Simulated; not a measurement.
# AlN (P6_3mc): Na_i (void), q = 0, part 2 of 2

One charge state (0) of a interstitial in AlN (P6_3mc), run in a cell of 72 host atoms with 1 Na put in.

Plane-wave PAW DFT, r2SCAN; relaxation and single points of a defect supercell.

So far: The starting structure; Relaxation, r2SCAN.

**2. Relaxation, r2SCAN (continued)**

Level of this step: plane-wave PAW DFT, r2SCAN; relaxation of all atoms of a defect supercell; PAW set soft_1.

Step by step:

| step | energy less that of the first step (eV) | largest force component (eV/Å) |
| --- | --- | --- |
| 1 | 0.0000 | 5.0700 |
| 2 | -3.7939 | 1.6605 |
| 3 | -4.1426 | 1.8577 |
| 4 | -4.4836 | 1.4399 |
| 5 | -4.6577 | 0.4036 |
| 6 | -4.6946 | 0.0888 |
| 7 | -4.6985 | 0.0312 |
| 8 | -4.6988 | 0.0041 |

The atoms that moved most (Å, from the sites as typed, ahead of the random displacement, the mean shift of all atoms taken out):

| atom | dx | dy | dz | length |
| --- | --- | --- | --- | --- |
| Al65 | 0.154 | 0.090 | -0.116 | 0.213 |
| Al33 | -0.002 | -0.178 | -0.117 | 0.213 |
| Al41 | -0.153 | 0.090 | -0.117 | 0.213 |
| N43 | -0.081 | 0.049 | -0.082 | 0.125 |
| N35 | -0.002 | -0.094 | -0.083 | 0.125 |
| N67 | 0.081 | 0.047 | -0.082 | 0.125 |
| N20 | 0.081 | 0.046 | -0.078 | 0.122 |
| N28 | 0.002 | -0.093 | -0.077 | 0.121 |

The largest force component ends at 0.0041 eV/Å, within the tolerance of 0.02 eV/Å. The energy fell by 4.70 eV, counted from the randomly displaced start.

Neighbours of Na73 at the end:

| atom | distance (Å) |
| --- | --- |
| N67 | 2.115 |
| N35 | 2.115 |
| N43 | 2.116 |
| Al41 | 2.201 |
| Al33 | 2.202 |
| Al65 | 2.202 |
| N36 | 2.301 |
| N68 | 2.302 |
| N60 | 2.305 |

**3. Single point on the relaxed structure**

The relaxed structure is kept and the sampling changed to a 2×2×2 shifted mesh. This run also reports how far each state near the gap is spread, and the spin density at the nuclei.

The sampling is now a 2×2×2 shifted mesh.

q0_M1.point/input.yaml reads:

```yaml
crystal:
  checkpoint: "../q0_M1.relax.run"
  host: checkpoint
basis:
  ecutwfc: 500
  xc_grid: 2
hamiltonian:
  xc: r2scan
  pseudopotentials: { kind: paw, paw: { folder: soft_1 } }
kpoints:
  mp_grid: { grid: [2, 2, 2], shift: [0.5, 0.5, 0.5] }
magnetization:
  spin_polarized: true
  initial_magnetization: 1
  spin_locking: { lock_magnetization: hard }
scf:
  occupations: { method: fermi_dirac, width: 0.01 }
  max_iter: 100
output:
  forces: true
  eigenvalues: true
  charged_corrections:
    epsilon: [4.49, 4.49, 4.72]
    static_epsilon: [8.15, 8.15, 9.65]
    defect_position: [0.666667, 0.666667, 0.345]
  eigenstates: { localisation: true }
  populations: true
  efg: {}
  band_densities: [{ bands: [v1, v1] }, { bands: [c1, c1] }]
  write_density: true
  write_potential: true
  volumetric_format: npy
checkpoint:
  read: "../q0_M1.relax.run"
  write: "../q0_M1.point.run"
  compress: false
  write_wavefunctions: false
  write_every: 100000
```

Started as:

```
dft run input.yaml --threads 4 --pin off --max-ram 7536MiB --backend cpu --events-out ev --progress --plain --runs-dir out
```

Numbers of over 12 decimals in the logs are rounded to 6 here.

Output:

```text
[...]
crystal.checkpoint: the structure is that of <dir>, a `relax` run, at its step 8: its result, under r2scan at a charge of 0 e; 73 atoms read, 0 with a starting moment; crystal.structure_sha256 for this input is
[...]
Crystal: 73 atoms, lattice volume = 748.907 Å³
Basis set: ecut = 500 eV, 18913 PW (Γ), exchange–correlation on 144×144×150 points (8 copies of the dense FFT grid, shifted against one another)
Bands: 222, of which v1, the nominal top of the filled ones, is band 149 counted from 1 (148 counted from 0)
Symmetry: 1 space group operations
[...]
k-points: 4 of 8 (time reversal used)
[...]
Stability of the state it starts from, as read at its close in the collinear treatment: not read, because the mixer in use, unlike msr1, does not test its closes by its own steps (another_mixer); its run was given moments
Starting moments: Σ|m| = 1 μB on 73 of 73 sites; this step starts from the density that it was given
[...]
SCF iter  10: F=-34906.475252 eV  HF=-34906.475252 eV  |F-HF|=2.55e-10  |Δ(HF+E_count)|=   2.58e-9  Δρ=3.52e-7 (↑3.52e-7 ↓3.38e-7)  dr2=2.18e-9  dr2_τ=2.91e-11  dr2_m=1.11e-10  M=1.000 μB ∫|m|=1.093 μB  ethr=5.96e-12  ⟨swp⟩=6.5  Hψ=7395  notcnv=0
SCF 1 converged in 10 iterations: F = -34906.475252 eV  dr2 = 2.18e-9
[...]
this state was not tested for a lower state beside it, because the mixer in use, unlike msr1, does not test its closes by its own steps (another_mixer; see scf.mixing.algorithm and scf.lower_state_search)
SCF converged after 10 iterations
Magnetization: 1.0000 μB (149.0000 up, 148.0000 down)
Absolute magnetization: 1.0966 μB (∫|ρ↑−ρ↓|, with the PAW one-centre terms)
[...]
Per-site moments (μB) at R_I (Å): [(-8.176864236194134e-6, 0.773498), (0.000148519, 0.780694), (0.00288996, 0.775248), [... 70 left out ...]
Free energy (F): -34906.475252 eV
[...]
Internal energy: -34906.475252 eV  (E = F + TS)
E sigma→0 (E₀):  -34906.475252 eV
Fermi energy:    12.075131 (↑ 12.132987, ↓ 9.741339) eV
[...]
--- Forces (eV/Å), atoms counted from 1 ---
  atom   1  Al     0.03602911    -0.01364485    -0.02971786
  atom   2  Al    -0.03340135     0.02272637    -0.02752728
  [... 30 atoms left out ...]
  atom  33  Al     0.03623207    -0.00508439    -0.03382889
  [... 1 atom left out ...]
  atom  35  N      0.00610773     0.04207911     0.04599013
  atom  36  N     -0.03301548     0.01516584     0.02323244
  [... 4 atoms left out ...]
  atom  41  Al     0.02665309    -0.03199221    -0.02410992
  [... 1 atom left out ...]
  atom  43  N      0.03668790    -0.04083768     0.02897605
  [... 16 atoms left out ...]
  atom  60  N     -0.04407917     0.03498568     0.02955923
  [... 4 atoms left out ...]
  atom  65  Al     0.01039794    -0.03204549    -0.03956989
  [... 1 atom left out ...]
  atom  67  N     -0.02672956    -0.00880370     0.04632076
  atom  68  N     -0.03001183     0.02297186     0.02772269
  [... 4 atoms left out ...]
  atom  73  Na     0.00957169    -0.00494728    -0.01023761
  max |Σ_I F_I| component: 2.69e-2 eV/Å
--- PAW observables at the nuclei: V_zz in 10²¹ V/m², potentials from the cell's mean, atoms counted from 1 ---
  [... 64 lines on atoms farther from the defect left out ...]
  atom  33  Al V_zz =    -2.879706   η = 0.0331   by run symmetry: allowed
            electrostatic potential = -1230.732923 V   contact ρ = 10108.857766 e/Å³   contact ρ_s (e/Å³): all electrons +0.116420, valence +0.115469
  [... 2 lines on atoms farther from the defect left out ...]
  atom  35  N  V_zz =    -1.494383   η = 0.5924   by run symmetry: allowed
[...]
atom  36  N  V_zz =    +1.442785   η = 0.5130   by run symmetry: allowed
[...]
atom  41  Al V_zz =    -2.927740   η = 0.0195   by run symmetry: allowed
[...]
atom  43  N  V_zz =    -1.490901   η = 0.6058   by run symmetry: allowed
[...]
atom  60  N  V_zz =    +1.460257   η = 0.4888   by run symmetry: allowed
[...]
atom  65  Al V_zz =    -2.880076   η = 0.0312   by run symmetry: allowed
[...]
atom  67  N  V_zz =    -1.494629   η = 0.5972   by run symmetry: allowed
[...]
atom  68  N  V_zz =    +1.444287   η = 0.5136   by run symmetry: allowed
[...]
atom  73  Na V_zz =    +0.101302   η = 0.2556   by run symmetry: allowed
[...]
--- Band table (eV; the first three rows and the last of 8) ---
[...]
[... further k-points left out ...]
--- Löwdin populations: 73 sites ---
  site symbol       q [e]    m [muB]
     0     Al      1.8527     0.0017
     1     Al      1.8677     0.0016
  [... 30 atoms left out ...]
    32     Al      1.9267     0.0096
  [... 1 atom left out ...]
    34      N      6.0869     0.0570
    35      N      6.0809    -0.0001
  [... 4 atoms left out ...]
    40     Al      1.9265     0.0096
  [... 1 atom left out ...]
    42      N      6.0869     0.0577
  [... 16 atoms left out ...]
    59      N      6.0804    -0.0000
  [... 4 atoms left out ...]
    64     Al      1.9268     0.0097
  [... 1 atom left out ...]
    66      N      6.0868     0.0569
    67      N      6.0809    -0.0001
  [... 4 atoms left out ...]
    72     Na      8.0981     0.0042
  spilling = 0.008577 (of n_electrons = 297.000000)
--- Band densities, each state counted as filled ---
  window                                       electrons  max residual (eV)  cut levels
  bands: [v1, v1]                    1.000000 + 1.000000             1.4e-4           0
  bands: [c1, c1]                    1.000000 + 1.000000             3.6e-4           0
```

It took 3.4 min on 4 threads of Arm Neoverse V2, shared host; peak memory 4.6 GiB; 13 min of CPU time.

Under r2SCAN at a 2×2×2 shifted mesh the largest force component on this structure is 0.06 eV/Å.

From eigenstates.tsv, first k-point; energies on the run's zero. The participation number counts the atoms that a state is spread over, of 73; bands count from 0.

| spin | band | energy (eV) | occupation | participation | largest share on | share |
| --- | --- | --- | --- | --- | --- | --- |
| down | 142 | 6.541 | 1.00 | 35.4 | N67 | 0.07 |
| down | 143 | 6.596 | 1.00 | 32.6 | N43 | 0.08 |
| down | 144 | 6.714 | 1.00 | 40.6 | N3 | 0.04 |
| down | 145 | 6.749 | 1.00 | 35.4 | N36 | 0.05 |
| down | 146 | 6.806 | 1.00 | 23.4 | N59 | 0.10 |
| down | 147 | 6.877 | 1.00 | 43.2 | N59 | 0.05 |
| down | 148 | 12.950 | 0.00 | 55.4 | Al34 | 0.04 |
| down | 149 | 12.974 | 0.00 | 65.9 | Al65 | 0.03 |
| down | 150 | 13.117 | 0.00 | 67.3 | N24 | 0.02 |
| down | 151 | 13.248 | 0.00 | 65.6 | Al25 | 0.03 |
| down | 152 | 13.304 | 0.00 | 64.4 | Al57 | 0.03 |
| up | 143 | 6.580 | 1.00 | 33.4 | N43 | 0.07 |
| up | 144 | 6.704 | 1.00 | 40.3 | N7 | 0.04 |
| up | 145 | 6.734 | 1.00 | 35.9 | N36 | 0.05 |
| up | 146 | 6.785 | 1.00 | 24.7 | N59 | 0.10 |
| up | 147 | 6.864 | 1.00 | 42.8 | N59 | 0.05 |
| up | 148 | 11.593 | 1.00 | 13.3 | Al34 | 0.13 |
| up | 149 | 12.946 | 0.00 | 67.0 | Al25 | 0.02 |
| up | 150 | 13.076 | 0.00 | 65.8 | Al38 | 0.02 |
| up | 151 | 13.192 | 0.00 | 69.0 | N20 | 0.02 |
| up | 152 | 13.263 | 0.00 | 65.4 | Al25 | 0.03 |
| up | 153 | 13.300 | 0.00 | 65.4 | Al17 | 0.03 |

Under r2SCAN at the first k-point of a 2×2×2 shifted mesh, the highest filled state is spin up, spread over 13 of 73 atoms, and the lowest empty one, 1.35 eV above it, is spin up, spread over 67 of 73 atoms.

Löwdin populations of the atoms near the centre, and their excess over far atoms of the same element, which can also hold differences between inequivalent host sites (the log counts sites from 0):

| atom | distance from the centre (Å) | electrons | excess |
| --- | --- | --- | --- |
| Na73 | 0.09 | 8.098 | - |
| N67 | 2.07 | 6.087 | 0.018 |
| N43 | 2.08 | 6.087 | 0.018 |
| N35 | 2.08 | 6.087 | 0.018 |
| Al65 | 2.24 | 1.927 | 0.066 |
| Al41 | 2.24 | 1.926 | 0.066 |
| Al33 | 2.25 | 1.927 | 0.066 |
| N68 | 2.36 | 6.081 | 0.012 |

The largest moments in the atoms' spheres: N43 0.04, N35 0.04, N67 0.04, N72 0.03, N64 0.03, N40 0.03 μB.

Isotropic hyperfine couplings from the contact spin densities (Fermi contact term with core polarisation, no dipolar part), the largest:

| atom | isotope | distance from the centre (Å) | contact spin density (e/Å³) | A (MHz) |
| --- | --- | --- | --- | --- |
| Al58 | 27Al | 2.39 | 0.297 | 51.4 |
| Al34 | 27Al | 2.39 | 0.294 | 50.8 |
| Al66 | 27Al | 2.38 | 0.293 | 50.6 |
| N43 | 14N | 2.08 | 0.890 | 42.6 |
| N67 | 14N | 2.07 | 0.886 | 42.4 |
| N35 | 14N | 2.08 | 0.882 | 42.2 |
| Al13 | 27Al | 5.43 | 0.193 | 33.3 |
| Al53 | 27Al | 5.43 | 0.193 | 33.3 |
| Al61 | 27Al | 5.43 | 0.190 | 32.9 |
| N72 | 14N | 3.96 | 0.466 | 22.3 |

Spin density in the ac plane at fractional y = 0.667, through the centre, with atoms of Na within 0.45 Å of it.

Values in e/Å³, 13 rows by 16 columns, each cell a mean:
```
0.00 0.00 0.00 0.00 0.00 0.00 0.00 0.00 0.00 0.00 0.00 0.00 0.00 0.00 0.00 0.00
0.00 0.00 0.00 0.00 0.00 0.00 0.00 0.00 0.00 0.00 0.00 0.00 0.00 0.00 0.00 0.00
0.00 0.00 0.00 0.00 0.00 0.00 0.00 0.00 0.00 0.00 0.00 0.00 0.00 0.00 0.00 0.00
0.00 0.00 0.00 0.00 0.00 0.00 0.00 0.00 0.00 0.00 0.00 0.00 0.00 0.00 0.00 0.00
0.00 0.00 0.00 0.00 0.00 0.00 0.00 0.00 0.00 0.02 0.03 0.03 0.01 0.00 0.00 0.00
0.00 0.00 0.00 0.00 0.00 0.00 0.00 0.00 0.02 0.08 0.12 0.11 0.06 0.01 0.00 0.00
0.00 0.00 0.00 0.00 0.00 0.00 0.00 0.00 0.00 0.06 0.11 0.10 0.03 0.00 0.00 0.00
0.00 0.00 0.00 0.00 0.00 0.00 0.00 0.00 0.00 0.00 0.02 0.01 0.00 0.00 0.00 0.00
0.00 0.00 0.00 0.00 0.00 0.00 0.00 0.00 0.00 0.00 0.00 0.00 0.00 0.00 0.00 0.00
0.00 0.00 0.00 0.00 0.00 0.00 0.00 0.00 0.00 0.00 0.00 0.00 0.00 0.00 0.00 0.00
0.00 0.00 0.00 0.00 0.00 0.00 0.00 0.00 0.00 0.00 0.00 0.00 0.00 0.00 0.00 0.00
0.00 0.00 0.00 0.00 0.00 0.00 0.00 0.00 0.00 0.00 0.00 0.00 0.00 0.00 0.00 0.00
0.00 0.00 0.00 0.00 0.00 0.00 0.00 0.00 0.00 0.00 0.00 0.00 0.00 0.00 0.00 0.00
```
Columns run along a (9.3 Å), rows up along c (10.0 Å). Atoms in or near the plane, at fractional coordinates: Na at (0.67, 0.34).

Valence density in the ac plane at fractional y = 0.667, through the centre, with atoms of Na within 0.45 Å of it. It is the smooth field of the valence electrons, not physical close to the nuclei.

Values in e/Å³, 13 rows by 16 columns, each cell a mean:
```
 0  0  1  1  0  0  0  1  1  0  0  0  0  1  0  0
 0  0  0  0  0  0  0  0  0  0  0  0  0  0  0  0
 0  0  0  0  0  0  0  0  0  0  0  0  0  0  0  0
 0  0  1  0  0  0  0  0  1  0  0  0  0  1  0  0
 0  0  0  0  0  0  0  0  0  0  0  0  0  0  0  0
 0  0  0  0  0  0  0  0  0  0  0  0  0  0  0  0
 0  0  0  0  0  0  0  0  0  0  0  0  0  0  0  0
 0  0  1  0  0  0  0  0  0  0  1  1  0  0  0  0
 0  0  0  0  0  0  0  0  0  1 12  8  0  0  0  0
 0  0  0  0  0  0  0  0  0  0  1  1  0  0  0  0
 0  0  1  0  0  0  0  0  1  0  0  0  0  1  0  0
 0  0  0  0  0  0  0  0  0  0  0  0  0  0  0  0
 0  0  0  0  0  0  0  0  0  0  0  0  0  0  0  0
```
Columns run along a (9.3 Å), rows up along c (10.0 Å). Atoms in or near the plane, at fractional coordinates: Na at (0.67, 0.34).

Electrostatic potential energy in the ac plane at fractional y = 0.667, through the centre, with atoms of Na within 0.45 Å of it. With pseudopotentials it is smooth inside the atoms' cores, unlike the true potential.

Ten even steps from '_' (-2 eV) to '@' (12 eV), each cell a mean:
```
@@%%**--..--**%%@@%%%%++::..==##%%@@%%##==....++##%%
@@@@%%**++**%%@@@@@@@@##++++**%%@@@@@@%%##++++##%%@@
@@@@@@%%%%%%@@@@@@@@@@%%%%##%%@@@@@@@@@@%%%%%%%%@@@@
@@@@%%%%####%%@@@@@@@@%%######%%@@@@@@%%%%####%%%%@@
%%%%##++--==**%%%%%%%%**==--==##%%%%%%##++----++##%%
%%%%**::__..++##%%%%##++..__::**%%%%%%**--____==##%%
@@%%**--__::++%%@@@@%%++::..--##%%@@%%##==..::++##%%
@@@@%%**==++##@@@@@@@@##**++**%%@@@@@@@@##++++##%%@@
@@@@@@%%##%%@@@@@@@@@@%%%%##%%@@@@@@@@@@%%%%%%%%@@@@
@@@@%%######%%@@@@@@%%##****##@@@@@@@@@@##****##%%@@
%%%%##++--==**%%%%%%##++--::==##@@@@@@%%==::::++##%%
%%%%**::__::++##%%%%##==..__..**@@@@@@**::____==##%%
@@%%**--..--**%%@@@@%%**--..--**%%%%%%**==..::**%%@@
@@@@%%**++**%%@@@@@@@@%%**++****++==++********%%@@@@
@@@@@@%%%%%%@@@@@@@@@@@@%%%%##==______--**%%%%@@@@@@
@@@@%%######%%@@@@@@@@@@%%##**..________++##%%%%@@@@
%%%%##++--==**##%%%%%%##**++++::______..++++****##%%
%%##**::__..++##%%%%##++----====::..::==++----==**##
%%%%**--..::**%%%%%%##++::--++##########**--::==**%%
@@@@%%**++**##@@@@@@%%**++++##%%@@@@@@%%##++++**%%@@
@@@@@@%%##%%@@@@@@@@@@%%####%%@@@@@@@@@@%%####%%@@@@
@@@@%%######%%@@@@@@%%%%####%%%%@@@@@@%%%%####%%%%@@
%%%%**==--==**%%%%%%##**====++##%%%%%%##**====**##%%
%%##++::__..++##%%%%##==..__--**%%%%%%**--__..==##%%
```
Columns run along a (9.3 Å; values clipped at the 3rd and 97th percentile), rows up along c (10.0 Å). Atoms in or near the plane, at fractional coordinates: Na at (0.67, 0.34).

From the caveats of place-levels on the r2SCAN run of this state at a 2×2×2 shifted mesh, each cut to its opening words:

- charge 0 (1 μB): its displacements don't fall off away from the defect: farther atoms stand 0.026 Å off the host's places
- charge 0 (1 μB): flagged: stability check not made

**4. What came out**

| Quantity | Value |
| --- | --- |
| charge | 0 |
| total moment | 1.00 μB, locked in the input |
| energy gained in the first finished relaxation of this state as set up | 4.70 eV, from the start as set up |
| largest displacement from the places given at the start | 0.21 Å |
| neighbours of Na73 | N 2.12, N 2.12, N 2.12, Al 2.20, Al 2.20, Al 2.20 Å |
| highest filled state at the first k-point | spin up, spread over 13 of 73 atoms |
| lowest empty state at the first k-point | 1.35 eV above it, spin up, spread over 67 of 73 atoms |
| largest contact hyperfine coupling | 51 MHz (27Al, Al58) |

What this shows: At charge 0 the cell relaxes by 4.70 eV from its start (a figure that depends in part on that start) in its first finished relaxation; after the last one (r2SCAN) atoms stand up to 0.21 Å from the places given at the start; at the first k-point the highest filled state is spread over 13 of 73 atoms and the lowest empty one lies 1.35 eV above it. place-levels (r2SCAN) holds charge 0 at 1 μB, and puts (+1/0) at 5.03 eV above the valence top, with a gap of 4.88 eV. The energy fell by 4.699 eV from the randomly displaced start; against the sites as typed, Al65 ends farthest off, by 0.21 Å, once the mean shift is taken out. Keep in mind: r2SCAN makes the gap too small and tends to spread out bound carriers.

[Logs are printed without paths, hosts, clocks, repeated set-up lines and the standing remarks that a program may print on its own settings, such as how far it seeks lower states.]

[Hosts, paths, dates, database ids (printed as entryN), source tags and the programs' standing remarks are cut or masked in the printed files.]

[A defect's name tells the site on which it was built; relaxed atoms can leave that site.]

[For some hosts the program warned that the k-mesh of the response run may be too coarse for force constants and the static dielectric constant; such warnings are not shown here.]
